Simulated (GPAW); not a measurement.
# BN: convergence and level of theory in optics

How far do the settings move the optical read-outs of BN? The cell comes from an older database entry, whose edges can differ from later determinations, mostly by under a per cent.

Method: DFT, PBE, plane-wave PAW (GPAW data sets), scalar-relativistic, RPA, optical limit, in GPAW 26.7.0.

The database entry behind the starting cell has ideal inner coordinates that were not refined, so it need not match the best structure at ambient conditions.

## Step 1: Set-up

It takes space group P6_3mc (No. 186, hexagonal). The conventional cell has a = 2.536 Å, b = 2.536 Å, c = 4.199 Å, α = 90.00°, β = 90.00°, γ = 120.00°. Nearest to N lie 4 B at 1.56 to 1.57 Å. B has 4 N at 1.56 to 1.57 Å nearest. Farther neighbours and most contacts between anions are not listed.

Coordinates:

```xyz
4
Lattice="2.5360 0.0000 0.0000 -1.2680 2.1962 0.0000 0.0000 0.0000 4.1990" Properties=species:S:1:pos:R:3 pbc="T T T"
N     0.0000    1.4642    3.6741
N     1.2680    0.7321    1.5746
B     0.0000    1.4642    2.0995
B     1.2680    0.7321    0.0000
```

## Step 2: Bands for the response

The response needs many more empty bands than the density does.

This step: DFT, PBE, plane-wave PAW (GPAW data sets), scalar-relativistic, bands at fixed density (GPAW 26.7.0).

nscf.py

```python
from ase.dft.bandgap import bandgap
from gpaw import GPAW, FermiDirac

calc = GPAW('gs.gpw').fixed_density(kpts={'size': (15, 15, 8), 'gamma': True}, nbands=30, convergence={'bands': 24},
                                    occupations=FermiDirac(0.001), txt='nscf.txt')
print('gap (eV)', bandgap(calc, output=None)[0])
print('direct gap (eV)', bandgap(calc, direct=True, output=None)[0])
print('top band over the Fermi level (eV)', min(calc.get_eigenvalues(kpt=k)[23] for k in range(len(calc.get_ibz_k_points()))) - calc.get_fermi_level())
calc.write('full.gpw', mode='all')
```

Command:

```sh
$ OMP_NUM_THREADS=1 python nscf.py
```

Numbers of over 12 decimals in the logs are rounded to 6 here.

The log of the run:

```text
Diagonalizing LCAO Hamiltonian
Converting LCAO to pw mode
convergence criteria:
- Maximum integral of absolute [eigenst]ate change: 4e-08 eV^2 / valence electron
maximum number of iterations: 150

SCF iterations
|iter     |      energy | eigst |  dens |
|iter:   1||             | +2.73 |       |
|iter:   2||             | +1.19 |       |
|iter:   3||             | -0.69 |       |
|iter:   4||             | -2.24 |       |
|iter:   5||             | -4.02 |       |
|iter:   6||             | -5.50 |       |
|iter:   7||             | -7.06 |       |
|iter:   8||             | -8.01c|       |
SCF steps: 8
  __  _  _
 | _ |_)|_||  |
 |__||  | ||/\| - 26.7.0

Versions:
  Python: 3.12.14
  ASE:    3.29.0
  Numpy:  2.5.5
  Scipy:  1.18.1
  Libxc:  7.0.0

Input parameters:
  mode=PW(ecut=550.0),
  convergence={'bands': 24},
  gpts=array([14, 14, 24]),
  kpts=MonkhorstPack(size=(15, 15, 8), gamma=True),
  maxiter=150,
  nbands=30,
  occupations=Occupations(name='fermi-dirac', width=0.001, fixmagmom=False),
  parallel={},
  xc=XC(name='PBE')

--- standard output ---
gap (eV) 5.187994
direct gap (eV) 8.331098
top band over the Fermi level (eV) 25.577855
```

Elapsed: 59 s, on 1 thread of Arm Neoverse V1, shared host; peak memory 0.23 GiB.

This step gave:

| Property | Result |
| --- | --- |
| gap on the k-mesh | 5.188 eV |
| direct gap on the mesh | 8.331 eV |

## Step 3: Dielectric function, RPA

Local fields let the induced charge screen the field inside the cell, which as a rule lowers ε, most along directions where the density is uneven.

This step: DFT, PBE, plane-wave PAW (GPAW data sets), scalar-relativistic, RPA, optical limit (GPAW 26.7.0).

df.py

```python
from gpaw.response.df import DielectricFunction

df = DielectricFunction('full.gpw', frequencies={'type': 'nonlinear', 'domega0': 0.03, 'omega2': 8},
                        ecut=70,
                        eta=0.12,
                        nbands=24,
                        txt='df.txt')
for direction in ['x', 'z']:
    df.get_dielectric_function(xc='RPA', direction=direction, filename=f'df_{direction}.csv')
```

Command:

```sh
$ OMP_NUM_THREADS=1 python df.py
```

The log of the run:

```text
Using integrator: PointIntegrator
NonLinearFrequencyDescriptor(from 0.000 to 57.539 eV, 483 points)
Nonperiodic BCs:  [False False False]
Using integrator: PointIntegrator
NonLinearFrequencyDescriptor(from 0.000 to 57.539 eV, 483 points)
Nonperiodic BCs:  [False False False]

Calculating chi0 body with:
    Ground state adapter containing:
    Number of spins: 1
    Number of kpoints: 1800
    Number of irreducible kpoints: 192
    Number of completely occupied states: 8
    Number of partially occupied states: 8

    Linear response parametrization:
    q_c: [0.0, 0.0, 0.0]
[...]
Calculating chi0 optical extensions with:
    Ground state adapter containing:
    Number of spins: 1
    Number of kpoints: 1800
    Number of irreducible kpoints: 192
    Number of completely occupied states: 8
    Number of partially occupied states: 8

    Linear response parametrization:
    Number of frequency points: 483
    Planewave cutoff: 70.0
    Number of bands: 24
    Number of planewaves: 35
    Broadening (eta): 0.12
Integrating chi0 head and wings.

Symmetries of q_c:
    Direct symmetries (Uq -> q): 6
    Indirect symmetries (TUq -> q): 6
In total 12 allowed symmetries.

192 groups of equivalent kpoints. 89.333333% reduction.

Integral kind: spectral function wings
```

The job ended after 9.1 s (1 thread; peak memory 0.23 GiB).

Numbers from this step:

* electronic dielectric constant ε∞, mean over x, y and z (by symmetry where fewer were run): 4.500
* main peak of Im epsilon, first axis: 11.27 eV

The Im ε has structure finer than the step of the table below, so its rows give means over 0.5 eV, whole bins alone (the curve runs from 0 to 14.0 eV). Peaks (eV: height): E ∥ x 11.25: 14.2; E ∥ z 10.31: 12.7, 10.95: 12.8, 12.02: 9.94, 13.77: 8.92.

Values under the direct gap are tails of Lorentzian lines. The Im ε by photon energy; means over each step:

```csv
photon energy (eV),E ∥ x,E ∥ z
0.5,0.00255,0.00292
1.0,0.00515,0.00591
1.5,0.00786,0.00904
2.0,0.0108,0.0124
2.5,0.0139,0.0161
3.0,0.0174,0.0203
3.5,0.0214,0.0250
4.0,0.0260,0.0307
4.5,0.0314,0.0375
5.0,0.0380,0.0460
5.5,0.0463,0.0569
6.0,0.0569,0.0716
6.5,0.0711,0.0923
7.0,0.0911,0.124
7.5,0.122,0.178
8.0,0.179,0.303
8.5,0.389,1.05
9.0,0.930,2.94
9.5,2.06,5.73
10.0,4.20,8.65
10.5,10.0,11.8
11.0,12.0,12.1
11.5,12.7,9.12
12.0,10.6,8.75
12.5,9.45,6.57
13.0,7.54,8.12
13.5,7.20,7.91
```

## Step 4: ALDA kernel with scissors of 2 eV

ALDA on top of RPA lets exchange and correlation respond too.

This step: DFT, PBE, plane-wave PAW (GPAW data sets), scalar-relativistic, linear-response TDDFT with the ALDA kernel, optical limit (GPAW 26.7.0).

df.py: that of step 3 with these lines changed.

```diff
@@ -6,4 +6,5 @@
                         nbands=24,
+                        eshift=2,
                         txt='df.txt')
 for direction in ['x', 'z']:
-    df.get_dielectric_function(xc='RPA', direction=direction, filename=f'df_{direction}.csv')
+    df.get_dielectric_function(xc='ALDA', direction=direction, filename=f'df_{direction}.csv')
```

Command:

```sh
$ OMP_NUM_THREADS=1 python df.py
```

The log of the run:

```text
Using integrator: PointIntegrator
NonLinearFrequencyDescriptor(from 0.000 to 57.539 eV, 483 points)
Nonperiodic BCs:  [False False False]
Using integrator: PointIntegrator
NonLinearFrequencyDescriptor(from 0.000 to 57.539 eV, 483 points)
Nonperiodic BCs:  [False False False]

Calculating chi0 body with:
    Ground state adapter containing:
    Number of spins: 1
    Number of kpoints: 1800
    Number of irreducible kpoints: 192
    Number of completely occupied states: 8
    Number of partially occupied states: 8

    Linear response parametrization:
    q_c: [0.0, 0.0, 0.0]
[...]
Calculating chi0 optical extensions with:
    Ground state adapter containing:
    Number of spins: 1
    Number of kpoints: 1800
    Number of irreducible kpoints: 192
    Number of completely occupied states: 8
    Number of partially occupied states: 8

    Linear response parametrization:
    Number of frequency points: 483
    Planewave cutoff: 70.0
    Number of bands: 24
    Number of planewaves: 35
    Broadening (eta): 0.12
Integrating chi0 head and wings.

Symmetries of q_c:
    Direct symmetries (Uq -> q): 6
    Indirect symmetries (TUq -> q): 6
In total 12 allowed symmetries.

192 groups of equivalent kpoints. 89.333333% reduction.

Integral kind: spectral function wings
```

Run time: 11 s. Hardware: 1 thread; peak memory 0.3 GiB.

Numbers from this step:

- electronic dielectric constant ε∞, mean over x, y and z (by symmetry where fewer were run): 4.096
- main peak of Im epsilon, first axis: 13.26 eV

The Im ε, E ∥ x has structure finer than the step of the table below, so its rows give means over 0.5 eV, whole bins alone (the curve runs from 0 to 14.0 eV). Peaks (eV: height): base run 11.25: 14.2; ALDA kernel with scissors of 2 eV 13.25: 14.7.

The runs together, line E ∥ x. Im ε, E ∥ x against photon energy; means over each step:

```csv
photon energy (eV),base run,ALDA kernel with scissors of 2 eV
0.5,0.00255,0.00166
1.0,0.00515,0.00335
1.5,0.00786,0.00509
2.0,0.0108,0.00691
2.5,0.0139,0.00885
3.0,0.0174,0.0109
3.5,0.0214,0.0132
4.0,0.0260,0.0158
4.5,0.0314,0.0186
5.0,0.0380,0.0219
5.5,0.0463,0.0257
6.0,0.0569,0.0302
6.5,0.0711,0.0356
7.0,0.0911,0.0423
7.5,0.122,0.0508
8.0,0.179,0.0617
8.5,0.389,0.0765
9.0,0.930,0.0976
9.5,2.06,0.130
10.0,4.20,0.191
10.5,10.0,0.418
11.0,12.0,1.01
11.5,12.7,2.26
12.0,10.6,4.70
12.5,9.45,10.8
13.0,7.54,12.7
13.5,7.20,13.0
```

ε∞ goes from 4.50 to 4.10, at about the same cost with the bands' step included (this step alone took 11 s, against 9.1 s). Kernel and scissors change together here, so their effects are mixed.

## Step 5: Results

```yaml
electronic_dielectric_constant_eps_infinity_mean_over_x_y_and_z_by_symmetry_where_fewer_were_run_rpa: 4.50
main_peak_of_im_epsilon_first_axis: 11.3 eV
```

What this shows: ε∞ moves in “ALDA kernel with scissors of 2 eV” (-9 %). On the mesh the gap is 5.19 eV and the least direct gap 8.33 eV, so on this mesh the band edges lie at different points. In the base spectrum excitons and phonon-assisted transitions are missing; PBE gaps are as a rule too small, which pulls the onset down and ε∞ up. The sum runs over mesh points, so small or evenly spaced maxima can still be ripples of the mesh.

[Machine, clock and banner lines and Python warnings are left out of the logs.]

[Logs are printed without paths, hosts, clocks, repeated set-up lines and the standing remarks that a program may print on its own settings, such as how far it seeks lower states.]

[Hosts, paths, dates, database ids (printed as entryN), source tags and the programs' standing remarks are cut or masked in the printed files.]
